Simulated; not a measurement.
**Charge state 0 of F_i (void) in CdS (F-43m)**

How does the lattice of CdS (F-43m) respond to F_i (void) at charge 0, and which states lie at the filling edge? The model is a cell of 54 host atoms with 1 F put in.

Method: plane-wave PAW DFT, r2SCAN; relaxation and single points of a defect supercell.

## Step 1: Starting point

The cell holds 55 atoms: 27 Cd, 27 S and 1 F. Its edges and angles: a = 12.471 Å, b = 12.471 Å, c = 12.471 Å, α = 60.0°, β = 60.0°, γ = 60.0°. It derives from CdS (space group F-43m). Nearest the centre at fractional (0.083, 0.750, 0.750): F55 at 0.00 Å, Cd17 at 2.55 Å, Cd13 at 2.55 Å, Cd5 at 2.55 Å, Cd35 at 2.55 Å, S52 at 2.94 Å, S48 at 2.94 Å, S54 at 2.94 Å.

As a file:

```xyz
55
Lattice="0.0000 8.8180 8.8180 8.8180 0.0000 8.8180 8.8180 8.8180 0.0000" Properties=species:S:1:pos:R:3 pbc="T T T"
Cd    0.0000    0.0000    0.0000
S     4.4090    4.4090    4.4090
Cd    2.9393    2.9393    0.0000
S     7.3484    7.3484    4.4090
Cd    5.8787    5.8787    0.0000
S    10.2877   10.2877    4.4090
Cd    2.9393    0.0000    2.9393
S     7.3484    4.4090    7.3484
Cd    5.8787    2.9393    2.9393
S    10.2877    7.3484    7.3484
Cd    8.8180    5.8787    2.9393
S    13.2270   10.2877    7.3484
Cd    5.8787    0.0000    5.8787
S    10.2877    4.4090   10.2877
Cd    8.8180    2.9393    5.8787
S    13.2270    7.3484   10.2877
Cd   11.7574    5.8787    5.8787
S    16.1664   10.2877   10.2877
Cd    0.0000    2.9393    2.9393
S     4.4090    7.3484    7.3484
Cd    2.9393    5.8787    2.9393
S     7.3484   10.2877    7.3484
Cd    5.8787    8.8180    2.9393
S    10.2877   13.2270    7.3484
Cd    2.9393    2.9393    5.8787
S     7.3484    7.3484   10.2877
Cd    5.8787    5.8787    5.8787
S    10.2877   10.2877   10.2877
Cd    8.8180    8.8180    5.8787
S    13.2270   13.2270   10.2877
Cd    5.8787    2.9393    8.8180
S    10.2877    7.3484   13.2270
Cd    8.8180    5.8787    8.8180
S    13.2270   10.2877   13.2270
Cd   11.7574    8.8180    8.8180
S    16.1664   13.2270   13.2270
Cd    0.0000    5.8787    5.8787
S     4.4090   10.2877   10.2877
Cd    2.9393    8.8180    5.8787
S     7.3484   13.2270   10.2877
Cd    5.8787   11.7574    5.8787
S    10.2877   16.1664   10.2877
Cd    2.9393    5.8787    8.8180
S     7.3484   10.2877   13.2270
Cd    5.8787    8.8180    8.8180
S    10.2877   13.2270   13.2270
Cd    8.8180   11.7574    8.8180
S    13.2270   16.1664   13.2270
Cd    5.8787    5.8787   11.7574
S    10.2877   10.2877   16.1664
Cd    8.8180    8.8180   11.7574
S    13.2270   13.2270   16.1664
Cd   11.7574   11.7574   11.7574
S    16.1664   16.1664   16.1664
F    13.2270    7.3484    7.3484
```

Known beforehand: the electronic dielectric constant, 6.49, and the static one, 10.34, computed on the host (DFPT, PBEsol, on the r2SCAN cell), and a cell off the functional's own equilibrium shifts the ionic part.

The cell's shortest repeat is 12.5 Å.

Spin is on, and the cell's moment is fixed at 1 μB.

## Step 2: Relaxation, r2SCAN

Each atom starts 0.05 Å or so off its site in a random direction: a symmetric start keeps its symmetry, and would miss off-centre moves and Jahn–Teller distortions. Forces are taken at one point at (¼, ¼, ¼). The electron count is odd, so at least one spin is unpaired; this run locks the moment at 1 μB.

A first try with fixed occupations did not converge (176 cycles in all, 31 min). This run has a Fermi–Dirac width of 0.01 eV.

q0_M1.relax_smeared/input.yaml reads:

```yaml
crystal:
  lattice:
    - [0.0, 2.93934313, 2.93934313]
    - [2.93934313, 0.0, 2.93934313]
    - [2.93934313, 2.93934313, 0.0]
  atoms:
    - { symbol: Cd, position: [0.0, 0.0, 0.0] }
    - { symbol: S, position: [0.75, 0.75, 0.75] }
  supercell: [3, 3, 3]
  defects: [{ interstitial: { symbol: F, position: [0.083333, 0.75, 0.75] } }]
basis:
  ecutwfc: 500
  xc_grid: 2
hamiltonian:
  xc: r2scan
  pseudopotentials: { kind: paw, paw: { folder: soft_1 } }
kpoints:
  mp_grid: { grid: [1, 1, 1], shift: [0.25, 0.25, 0.25] }
magnetization:
  spin_polarized: true
  initial_magnetization: 1
  spin_locking: { lock_magnetization: hard }
scf:
  occupations: { method: fermi_dirac, width: 0.01 }
  max_iter: 100
output:
  forces: true
  charged_corrections: { epsilon: 6.49, static_epsilon: 10.34 }
relax:
  f_tol: 0.02
  max_steps: 80
  random_displacement: { amplitude: 0.05, seed: 6583 }
checkpoint:
  write: "../q0_M1.relax_smeared.run"
  compress: false
  write_wavefunctions: true
  write_every: 100000
```

On the command line:

```bash
dft run input.yaml --threads 4 --pin off --max-ram 15073MiB --backend cpu --events-out ev --progress --plain --runs-dir out
```

Numbers of over 12 decimals in the logs are rounded to 6 here.

The log of the run:

```text
[... repeated set-up lines and file paths are left out, and long positions are rounded to six places ...]
Warning: This run holds its total moment fixed (magnetization.spin_locking.lock_magnetization: hard) and mixes its density by anderson or broyden (scf.mixing.algorithm, typed or taken by auto). [...]
Engine: dft, aarch64-unknown-linux-gnu
Pseudopotentials: kind: paw
Pseudopotential: Cd, paw, valence charge 20, recommended cutoff 500 eV (meta_gga), soft_1/Cd.paw
Pseudopotential: S, paw, valence charge 6, recommended cutoff 500 eV (meta_gga), soft_1/S.paw
Pseudopotential: F, paw, valence charge 7, recommended cutoff 500 eV (meta_gga), soft_1/F.paw
Functional definition: r2SCAN
  parameter k0 = 0.174
  parameter k1 = 0.065
  parameter a1 = 4.9479
  exchange = r2scan_x(k0 = k0, k1 = k1, a1 = a1)
  correlation = r2scan_c
Crystal: 55 atoms, lattice volume = 1371.338 Å³
Basis set: ecut = 500 eV, 34717 PW (Γ), exchange–correlation on 192×192×192 points (8 copies of the dense FFT grid, shifted against one another)
Bands: 426, of which v1, the nominal top of the filled ones, is band 355 counted from 1 (354 counted from 0)
Symmetry: 1 space group operations
k-points: 1
Non-local potential: Cd, projectors of the file, l = 0: 3, l = 1: 2, l = 2: 2, l = 3: 1
Non-local potential: S, projectors of the file, l = 0: 2, l = 1: 2, l = 2: 1
Non-local potential: F, projectors of the file, l = 0: 2, l = 1: 2, l = 2: 1
PAW form: soft (Blöchl's): semilocal exchange-correlation on the pseudo side does not see the compensation charge
PAW frozen core: Cd, regenerated for the run's functional (the file was generated under x = pbe(κ = 0.804, μ = 0.219515), c = pbe(β = 0.066725))
PAW frozen core: S, regenerated for the run's functional (the file was generated under x = pbe(κ = 0.804, μ = 0.219515), c = pbe(β = 0.066725))
PAW frozen core: F, regenerated for the run's functional (the file was generated under x = pbe(κ = 0.804, μ = 0.219515), c = pbe(β = 0.066725))
PAW one-centre angular grid: Cd, 590 points (default); XC on 160 Gauss nodes
PAW one-centre angular grid: S, 302 points (default); XC on 160 Gauss nodes
PAW one-centre angular grid: F, 302 points (default); XC on 160 Gauss nodes
Initial density: superposition of atomic densities (chi_scale 0.1, normalization cell, long waves kept (reshape's long-wave potential 0.67 eV rms))
Starting moments: Σ|m| = 1 μB on 55 of 55 sites
Initial wavefunctions: pseudopotential atomic-orbital guess
Functional: x = r2scan, c = r2scan; τ floored in thin density (d = 2e-4 eV/Å³)
SCF iter   1: F=—  HF=-248595.974044 eV  |F-HF|=—  |Δ(HF+E_count)|=         —  Δρ=6.43e-2 (↑6.43e-2 ↓6.43e-2)  dr2=4.39e2  dr2_τ=1.91e0  dr2_m=9.40e-3  M=1.000 μB ∫|m|=1.003 μB  β_m=1.20  ethr=3.10e-3  ⟨swp⟩=6.0  Hψ=3092  notcnv=0  defer=67
preconditioner: auto → Resta (q_TF=auto, 2.444 Å⁻¹)  ε∞=4.3  [insulator: Δε(μ)=0.030 eV  Ē_g=12.347 eV  σ=0.010 eV  W_gap=0.64  n_scr=330 (ndim 8)  ℏωp=22.3 eV  f_vac=0.079  D(μ)=29.57/eV (n_scr^D=168)  ε∞_Penn≈4.3]
spin=Collinear: Resta preconditioning applied to the charge; magnetization (m = ρ↑ − ρ↓) channel mixes plain (no charge-response kernel on spin).
SCF iter   2: F=—  HF=-248551.852125 eV  |F-HF|=—  |Δ(HF+E_count)|=    4.41e1  Δρ=2.50e-2 (↑2.50e-2 ↓2.46e-2)  dr2=2.13e1  dr2_τ=1.45e0  dr2_m=1.09e-2  M=1.000 μB ∫|m|=1.027 μB  β_m=1.20  ethr=3.10e-3  ⟨swp⟩=4.0  Hψ=3382  notcnv=0  defer=124  κ⁻¹=1.0e0(r=1)
SCF iter   3: F=—  HF=-248549.263837 eV  |F-HF|=—  |Δ(HF+E_count)|=    2.59e0  Δρ=1.46e-2 (↑1.46e-2 ↓1.45e-2)  dr2=8.74e0  dr2_τ=1.05e-1  dr2_m=1.52e-3  M=1.000 μB ∫|m|=1.099 μB  β_m=1.20  ethr=3.00e-3  ⟨swp⟩=2.0  Hψ=1492  notcnv=0  defer=124  κ⁻¹=3.6e-3(r=2)
SCF iter   4: F=—  HF=-248548.614081 eV  |F-HF|=—  |Δ(HF+E_count)|=   6.50e-1  Δρ=8.59e-3 (↑5.66e-3 ↓8.59e-3)  dr2=3.44e0  dr2_τ=3.07e-2  dr2_m=1.02e-1  M=1.000 μB ∫|m|=1.205 μB  β_m=1.20  ethr=1.23e-3  ⟨swp⟩=3.5  Hψ=1520  notcnv=0  defer=124  κ⁻¹=1.3e-3(r=3)
SCF iter   5: F=—  HF=-248548.614071 eV  |F-HF|=—  |Δ(HF+E_count)|=   1.05e-5  Δρ=7.15e-3 (↑6.22e-3 ↓7.15e-3)  dr2=3.03e0  dr2_τ=3.17e-2  dr2_m=1.27e-2  M=1.000 μB ∫|m|=1.225 μB  β_m=1.20  ethr=4.85e-4  ⟨swp⟩=2.0  Hψ=1492  notcnv=0  defer=124  κ⁻¹=5.3e-4(r=4)
SCF iter   6: F=—  HF=-248548.359576 eV  |F-HF|=—  |Δ(HF+E_count)|=   2.54e-1  Δρ=8.11e-3 (↑3.42e-3 ↓8.11e-3)  dr2=4.99e-1  dr2_τ=2.31e-2  dr2_m=3.75e-1  M=1.000 μB ∫|m|=1.188 μB  β_m=1.20  ethr=4.28e-4  ⟨swp⟩=4.0  Hψ=1258  notcnv=0  defer=124  κ⁻¹=2.4e-4(r=5)
SCF iter   7: F=—  HF=-248548.543148 eV  |F-HF|=—  |Δ(HF+E_count)|=   1.84e-1  Δρ=4.45e-3 (↑1.91e-3 ↓4.45e-3)  dr2=2.82e-1  dr2_τ=6.25e-3  dr2_m=8.43e-2  M=1.000 μB ∫|m|=1.177 μB  β_m=1.20  ethr=7.04e-5  ⟨swp⟩=2.0  Hψ=1492  notcnv=0  defer=124  κ⁻¹=8.5e-5(r=6)
SCF iter   8: F=—  HF=-248548.574039 eV  |F-HF|=—  |Δ(HF+E_count)|=   3.09e-2  Δρ=2.52e-3 (↑1.25e-3 ↓2.52e-3)  dr2=1.86e-1  dr2_τ=1.37e-3  dr2_m=8.97e-3  M=1.000 μB ∫|m|=1.170 μB  β_m=1.20  ethr=3.98e-5  ⟨swp⟩=2.0  Hψ=1240  notcnv=0  defer=124  κ⁻¹=1.6e-5(r=7)
SCF iter   9: F=—  HF=-248548.583507 eV  |F-HF|=—  |Δ(HF+E_count)|=   9.47e-3  Δρ=2.52e-3 (↑6.99e-4 ↓2.52e-3)  dr2=1.13e-1  dr2_τ=1.43e-3  dr2_m=1.93e-2  M=1.000 μB ∫|m|=1.158 μB  β_m=1.20  ethr=2.62e-5  ⟨swp⟩=2.0  Hψ=1240  notcnv=0  defer=124  κ⁻¹=9.0e-6(r=8)
SCF iter  10: F=—  HF=-248548.579431 eV  |F-HF|=—  |Δ(HF+E_count)|=   4.08e-3  Δρ=9.39e-4 (↑5.18e-4 ↓9.39e-4)  dr2=2.14e-2  dr2_τ=2.21e-4  dr2_m=3.47e-3  M=1.000 μB ∫|m|=1.157 μB  β_m=1.20  ethr=1.60e-5  ⟨swp⟩=3.0  Hψ=1244  notcnv=0  defer=124  κ⁻¹=1.7e-4(r=8)
SCF iter  11: F=—  HF=-248548.580320 eV  |F-HF|=—  |Δ(HF+E_count)|=   8.89e-4  Δρ=5.20e-4 (↑3.10e-4 ↓5.20e-4)  dr2=7.40e-3  dr2_τ=1.09e-4  dr2_m=8.94e-4  M=1.000 μB ∫|m|=1.155 μB  β_m=1.20  ethr=3.02e-6  ⟨swp⟩=2.0  Hψ=1366  notcnv=0  defer=124  κ⁻¹=9.6e-5(r=8)
SCF iter  12: F=—  HF=-248548.581012 eV  |F-HF|=—  |Δ(HF+E_count)|=   6.92e-4  Δρ=4.47e-4 (↑2.02e-4 ↓4.47e-4)  dr2=6.22e-3  dr2_τ=4.38e-5  dr2_m=5.12e-4  M=1.000 μB ∫|m|=1.157 μB  β_m=1.20  ethr=1.04e-6  ⟨swp⟩=2.0  Hψ=1302  notcnv=0  defer=124  κ⁻¹=1.4e-4(r=8)
SCF iter  13: F=—  HF=-248548.581195 eV  |F-HF|=—  |Δ(HF+E_count)|=   1.83e-4  Δρ=4.25e-4 (↑2.08e-4 ↓4.25e-4)  dr2=5.81e-3  dr2_τ=4.60e-5  dr2_m=4.34e-4  M=1.000 μB ∫|m|=1.157 μB  β_m=1.20  ethr=8.77e-7  ⟨swp⟩=1.5  Hψ=945  notcnv=0  defer=124  κ⁻¹=3.9e-6(r=8)
SCF iter  14: F=—  HF=-248548.581476 eV  |F-HF|=—  |Δ(HF+E_count)|=   2.81e-4  Δρ=1.69e-4 (↑1.61e-4 ↓1.69e-4)  dr2=1.20e-3  dr2_τ=1.91e-5  dr2_m=6.11e-5  M=1.000 μB ∫|m|=1.156 μB  β_m=1.20  ethr=8.20e-7  ⟨swp⟩=2.5  Hψ=1242  notcnv=0  defer=124  κ⁻¹=3.0e-5(r=8)
[...]
SCF iter   9: F=—  HF=-248549.735985 eV  |F-HF|=—  |Δ(HF+E_count)|=   1.08e-5  Δρ=1.59e-5 (↑1.15e-5 ↓1.59e-5)  dr2=6.96e-6  dr2_τ=7.22e-8  dr2_m=1.25e-6  M=1.000 μB ∫|m|=1.162 μB  β_m=1.20  ethr=4.56e-9  ⟨swp⟩=2.0  Hψ=1220  notcnv=0  defer=124  κ⁻¹=3.1e-6(r=8)
SCF iter  10: F=—  HF=-248549.735991 eV  |F-HF|=—  |Δ(HF+E_count)|=   5.97e-6  Δρ=1.94e-5 (↑5.49e-6 ↓1.94e-5)  dr2=7.01e-6  dr2_τ=2.85e-8  dr2_m=9.24e-7  M=1.000 μB ∫|m|=1.162 μB  β_m=1.20  ethr=9.82e-10  ⟨swp⟩=2.0  Hψ=1347  notcnv=0  defer=124  κ⁻¹=1.2e-4(r=8)
SCF iter  11: F=—  HF=-248549.735992 eV  |F-HF|=—  |Δ(HF+E_count)|=   1.22e-6  Δρ=1.61e-5 (↑5.49e-6 ↓1.61e-5)  dr2=5.94e-6  dr2_τ=2.17e-8  dr2_m=5.65e-7  M=1.000 μB ∫|m|=1.162 μB  β_m=1.20  ethr=9.82e-10  ⟨swp⟩=2.0  Hψ=1215  notcnv=0  defer=124  κ⁻¹=1.1e-4(r=8)
SCF iter  12: F=—  HF=-248549.735995 eV  |F-HF|=—  |Δ(HF+E_count)|=   3.66e-6  Δρ=5.61e-6 (↑5.20e-6 ↓5.61e-6)  dr2=2.66e-6  dr2_τ=1.40e-8  dr2_m=3.44e-8  M=1.000 μB ∫|m|=1.162 μB  β_m=1.20  ethr=8.38e-10  ⟨swp⟩=2.5  Hψ=1228  notcnv=0  defer=124  κ⁻¹=4.4e-4(r=8)
SCF iter  13: F=—  HF=-248549.735994 eV  |F-HF|=—  |Δ(HF+E_count)|=   1.59e-6  Δρ=5.60e-6 (↑3.81e-6 ↓5.60e-6)  dr2=1.39e-6  dr2_τ=7.29e-9  dr2_m=7.76e-8  M=1.000 μB ∫|m|=1.162 μB  β_m=1.20  ethr=3.76e-10  ⟨swp⟩=2.0  Hψ=1220  notcnv=0  defer=124  κ⁻¹=4.7e-4(r=8)
SCF iter  14: F=—  HF=-248549.735993 eV  |F-HF|=—  |Δ(HF+E_count)|=   8.54e-7  Δρ=4.15e-6 (↑3.01e-6 ↓4.15e-6)  dr2=6.09e-7  dr2_τ=4.97e-9  dr2_m=3.12e-8  M=1.000 μB ∫|m|=1.162 μB  β_m=1.20  ethr=1.95e-10  ⟨swp⟩=2.0  Hψ=1348  notcnv=0  defer=124  κ⁻¹=1.3e-3(r=8)
SCF iter  15: F=—  HF=-248549.735993 eV  |F-HF|=—  |Δ(HF+E_count)|=   4.53e-7  Δρ=2.62e-6 (↑2.21e-6 ↓2.62e-6)  dr2=2.77e-7  dr2_τ=2.73e-9  dr2_m=6.94e-9  M=1.000 μB ∫|m|=1.162 μB  β_m=1.20  ethr=8.59e-11  ⟨swp⟩=2.5  Hψ=1221  notcnv=0  defer=124  κ⁻¹=7.2e-4(r=8)
SCF iter  16: F=—  HF=-248549.735993 eV  |F-HF|=—  |Δ(HF+E_count)|=   3.43e-8  Δρ=1.59e-6 (↑1.30e-6 ↓1.59e-6)  dr2=1.43e-7  dr2_τ=7.80e-10  dr2_m=3.92e-9  M=1.000 μB ∫|m|=1.162 μB  β_m=1.20  ethr=3.91e-11  ⟨swp⟩=2.5  Hψ=1202  notcnv=0  defer=124  κ⁻¹=3.8e-4(r=8)
SCF iter  17: F=-248549.735993 eV  HF=-248549.735993 eV  |F-HF|=1.88e-8  |Δ(HF+E_count)|=   4.60e-8  Δρ=1.03e-6 (↑8.13e-7 ↓1.03e-6)  dr2=5.65e-8  dr2_τ=2.83e-10  dr2_m=2.43e-9  M=1.000 μB ∫|m|=1.162 μB  ethr=1.41e-11  ⟨swp⟩=3.0  Hψ=2186  notcnv=0
SCF 5 converged in 17 iterations: F = -248549.735993 eV  dr2 = 5.65e-8
relax step   5: F+E_penalty+E_count = -248549.73599261 eV  Δ(F+E_penalty+E_count) = -2.865e-3 eV  max|allowed force component| = 1.417e-2 eV/Å  Δτ_max = 0.0139 Å  (17 SCF iters, accepted)
NSCF: frozen V_eff on 1 k-points
the band table was solved once a step of the walk had ended and its energy, with any forces and stress, was formed, with the checks that follow a solve (3180 applications of the Hamiltonian). They found nothing against the state; [...]
iter 1 solved again at ethr=8.00e-12 eV; its pass at ethr=3.10e-3 eV (dr2=5.67e-8 eV) is discarded
SCF iter   1: F=—  HF=-248549.735993 eV  |F-HF|=—  |Δ(HF+E_count)|=         —  Δρ=1.03e-6 (↑8.14e-7 ↓1.03e-6)  dr2=5.64e-8  dr2_τ=2.84e-10  dr2_m=2.45e-9  M=1.000 μB ∫|m|=1.162 μB  β_m=1.20  ethr=8.00e-12  ⟨swp⟩=1.0  Hψ=2364  notcnv=0
SCF iter   2: F=-248549.735993 eV  HF=-248549.735993 eV  |F-HF|=1.62e-8  |Δ(HF+E_count)|=   6.46e-9  Δρ=1.11e-6 (↑6.27e-7 ↓1.11e-6)  dr2=5.20e-8  dr2_τ=1.66e-10  dr2_m=1.90e-9  M=1.000 μB ∫|m|=1.162 μB  ethr=7.96e-12  ⟨swp⟩=3.0  Hψ=2060  notcnv=0
SCF 6 converged in 2 iterations: F = -248549.735993 eV  dr2 = 5.20e-8
NSCF: frozen V_eff on 1 k-points
the band table was solved once a step of the walk had ended and its energy, with any forces and stress, was formed, with the checks that follow a solve (2394 applications of the Hamiltonian). They found nothing against the state; [...]
SCF converged after 2 iterations
Stability not checked: this state was not tested for a lower state beside it, because the mixer in use, unlike msr1, does not test its closes by its own steps (another_mixer; see scf.mixing.algorithm and scf.lower_state_search)
Magnetization: 1.0000 μB (355.0000 up, 354.0000 down)
Absolute magnetization: 1.1635 μB (∫|ρ↑−ρ↓|, with the PAW one-centre terms)
Spin contamination: 0.0005 ħ² per cell (⟨S²⟩ above its minimum at these occupations)
Per-site moments (μB) at R_I (Å): [(0.00322475, 1.030567), (0.026901, 1.046238), (0.00358404, 1.034467), [... 52 left out ...]
Free energy (F): -248549.735993 eV
Harris-Foulkes:  -248549.735993 eV  (|F-HF|=1.62e-8)
Internal energy: -248549.722141 eV  (E = F + TS)
E sigma→0 (E₀):  -248549.729067 eV
Entropy (-TS):   -0.013852 eV (-0.252 meV/atom)
Fermi energy:    6.356676 (↑ 7.353944, ↓ 6.356494) eV
--- Per-component energies (eV) ---
  E_band       = -14581.355828
  E_kinetic    = 14938.819440
  E_local      = -111021.268044  (includes V_loc(G=0)·N_el)
  E_nonlocal   = 4296.568268
  E_hartree    = 50518.704831
  E_xc         = -6351.670959
  E_vxc        = -8359.116581  (∫ρ·V_xc dr)
  E_paw        = -128159.900067  (= ΣΔE_a)
  E_vpaw       = -15996.301903  (= ΣTr[D̂ρ^β])
  E_aug_tail   = 0.000608  (compensation charges beyond the density's cutoff)
  E_vtau       = 522.531602  (kinetic-family band-sum trace: ∫τ·v_τ [+ j·A + Jᵃ·Aᵃ] dr)
  E_ewald      = -72752.732478
  E_core_change = -18.243741  (= ΣΔE_core)
  E_smearing   = -0.013852  (= −TS)
  E_closure    = -0.000000  (closes the sum)
  Σ components = -248549.735993   (vs F -248549.735993, Δ=0.00e0)
--- Forces (eV/Å), atoms counted from 1 ---
  atom   1  Cd    -0.00372155     0.00157830     0.00537361
  atom   2  S      0.00175185    -0.00076162    -0.00391225
  [... 2 atoms left out ...]
  atom   5  Cd    -0.00719038     0.00990474    -0.00089860
  [... 4 atoms left out ...]
  atom  10  S      0.00387057     0.00011055     0.00338125
  [... 1 atom left out ...]
  atom  12  S     -0.00052891     0.00164732    -0.00314434
  atom  13  Cd    -0.00337032    -0.00230499     0.00558338
  [... 3 atoms left out ...]
  atom  17  Cd    -0.00452862     0.00073935     0.00316524
  [... 17 atoms left out ...]
  atom  35  Cd     0.00157904    -0.00478565    -0.00135095
  [... 12 atoms left out ...]
  atom  48  S      0.00092839    -0.00532709     0.00049891
  [... 3 atoms left out ...]
  atom  52  S     -0.00006663     0.00429221    -0.00086588
  [... 1 atom left out ...]
  atom  54  S      0.00245614    -0.00240252    -0.00590624
  atom  55  F      0.00195698     0.00172418    -0.00185601
  max |Σ_I F_I| component: 1.74e-3 eV/Å
--- Band table (eV) ---
  k-point 0 ↑: bands = ["-97.7692", "-97.7647", "-97.7582", "-97.7576", [... 418 left out ...] "14.0336", "14.0678", "14.1388", "14.1392"]
  k-point 0 ↓: bands = ["-97.7642", "-97.7602", "-97.7541", "-97.7535", [... 418 left out ...] "14.0447", "14.0791", "14.1520", "14.1525"]
--- Relaxed structure (5 steps of the walk, 4 accepted, 0 SCFs on fresh bases) ---
  F+E_penalty+E_count = -248549.73599261 eV   max|allowed force component| = 1.417e-2 eV/Å
  atoms:
    - { symbol: Cd, position: [-0.000466, 0.001046, 0.001693] }
    - { symbol: S, position: [0.249068, 0.250522, 0.251027] }
    [... 2 atoms left out ...]
    - { symbol: Cd, position: [0.005229, -0.017458, 0.672369] }
    [... 4 atoms left out ...]
    - { symbol: S, position: [0.257161, 0.576276, 0.577269] }
    [... 1 atom left out ...]
    - { symbol: S, position: [0.256610, 0.576628, 0.923599] }
    - { symbol: Cd, position: [0.005384, 0.672115, -0.017136] }
    [... 3 atoms left out ...]
    - { symbol: Cd, position: [0.005645, 0.672511, 0.673362] }
    [... 17 atoms left out ...]
    - { symbol: Cd, position: [0.315864, 0.671842, 0.672502] }
    [... 12 atoms left out ...]
    - { symbol: S, position: [0.909908, 0.576366, 0.924688] }
    [... 3 atoms left out ...]
    - { symbol: S, position: [0.909797, 0.923893, 0.577002] }
    [... 1 atom left out ...]
    - { symbol: S, position: [0.910224, 0.923288, 0.923528] }
    - { symbol: F, position: [0.083023, 0.749723, 0.750080] }
```

Elapsed: 19 min, on 4 threads of Arm Neoverse V1, shared host; peak memory 8.2 GiB.

The steps of the relaxation:

| step | energy less that of the first step (eV) | largest force component (eV/Å) |
| --- | --- | --- |
| 1 | 0.0000 | 0.9016 |
| 2 | -1.0377 | 0.4181 |
| 3 | -1.1513 | 0.0459 |
| 4 | -1.1496 | 0.0699 |
| 5 | -1.1542 | 0.0142 |

Relaxation step 4 was tried and not accepted.

The atoms that moved most (Å, from the sites as typed, ahead of the random displacement, the mean shift of all atoms taken out):

| atom | dx | dy | dz | length |
| --- | --- | --- | --- | --- |
| Cd17 | 0.108 | 0.105 | 0.103 | 0.182 |
| Cd13 | -0.106 | -0.108 | 0.097 | 0.179 |
| Cd35 | 0.095 | -0.107 | -0.107 | 0.178 |
| Cd5 | -0.106 | 0.092 | -0.106 | 0.176 |
| S52 | 0.005 | -0.121 | 0.005 | 0.121 |
| S48 | 0.007 | 0.007 | -0.119 | 0.120 |
| S10 | -0.118 | 0.006 | 0.002 | 0.118 |
| S54 | 0.116 | 0.000 | 0.003 | 0.116 |

The largest force component ends at 0.0142 eV/Å, within the tolerance of 0.02 eV/Å. The energy fell by 1.15 eV, counted from the randomly displaced start.

Neighbours of F55 at the end:

```csv
atom,distance (Å)
Cd17,2.355
Cd13,2.370
Cd5,2.371
Cd35,2.371
S10,3.053
S52,3.054
S48,3.055
S16,3.059
S54,3.060
S12,3.061
```

[end of part 1 of 2]

[Logs are printed without paths, hosts, clocks, repeated set-up lines and the standing remarks that a program may print on its own settings, such as how far it seeks lower states.]

[Hosts, paths, dates, database ids (printed as entryN), source tags and the programs' standing remarks are cut or masked in the printed files.]

[A defect's name tells the site on which it was built; relaxed atoms can leave that site.]

[For some hosts the program warned that the k-mesh of the response run may be too coarse for force constants and the static dielectric constant; such warnings are not shown here.]
